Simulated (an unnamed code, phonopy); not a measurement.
# Calculated records

```cif
data_sro
_symmetry_space_group_name_H-M 'Fm-3m'
_symmetry_Int_Tables_number 225
_cell_length_a 5.0642
_cell_length_b 5.0642
_cell_length_c 5.0642
_cell_angle_alpha 90.000
_cell_angle_beta 90.000
_cell_angle_gamma 90.000
_cell_volume 129.88
loop_
_atom_site_label
_atom_site_type_symbol
_atom_site_symmetry_multiplicity
_atom_site_Wyckoff_symbol
_atom_site_fract_x
_atom_site_fract_y
_atom_site_fract_z
_atom_site_occupancy
Sr1 Sr 4 b 0.50000 0.00000 0.00000 1
O1 O 4 a 0.00000 0.00000 0.00000 1
_calc_subject 'How SrO (Fm-3m) expands on warming'
_calc_method 'DFT LDA, scalar-relativistic, plane waves, PAW'
_calc_program 'unnamed code and phonopy 4.10.0'
_calc_settings_of_one_run 'cutoff 487.2 eV, 8×8×8 k-mesh, fixed occupations, highest temperature 1200 K, menu sort converge, 4×4×4 q-mesh'
_calc_cost '8 runs, 12 min in all on 4 threads of Intel Xeon Platinum 8488C (Sapphire Rapids), shared host (the runs of this entry)'
_calc_notes 'The database entry behind the starting cell differs from later determinations by our own check (about 0.5 % short). The program’s warnings: thermal expansion settings.'
_calc_settings_of_these_figures 'LDA, 487.2 eV, k 8×8×8, q 4×4×4'
_calc_volume_expansion_coefficient_at_298_k '37.70 1e-6/K'
_calc_c_p_at_298_k '22.79 J/mol-atom/K'
_calc_entropy_at_298_k '27.2 J/mol-atom/K'
_calc_isothermal_bulk_modulus_at_298_k '96.63 GPa'
_calc_grueneisen_parameter_at_298_k '1.612'
_calc_volume_at_298_k '16.45 Å³/atom'
_calc_principal_linear_expansion_coefficients_at_298_k '12.57, 12.57, 12.57 1e-6/K'
```

[Logs are printed without paths, hosts, clocks, repeated set-up lines and the standing remarks that a program may print on its own settings, such as how far it seeks lower states.]

[Hosts, paths, dates, database ids (printed as entryN), source tags and the programs' standing remarks are cut or masked in the printed files.]

[A step with changed settings may run another functional than the one named; its input shows which.]
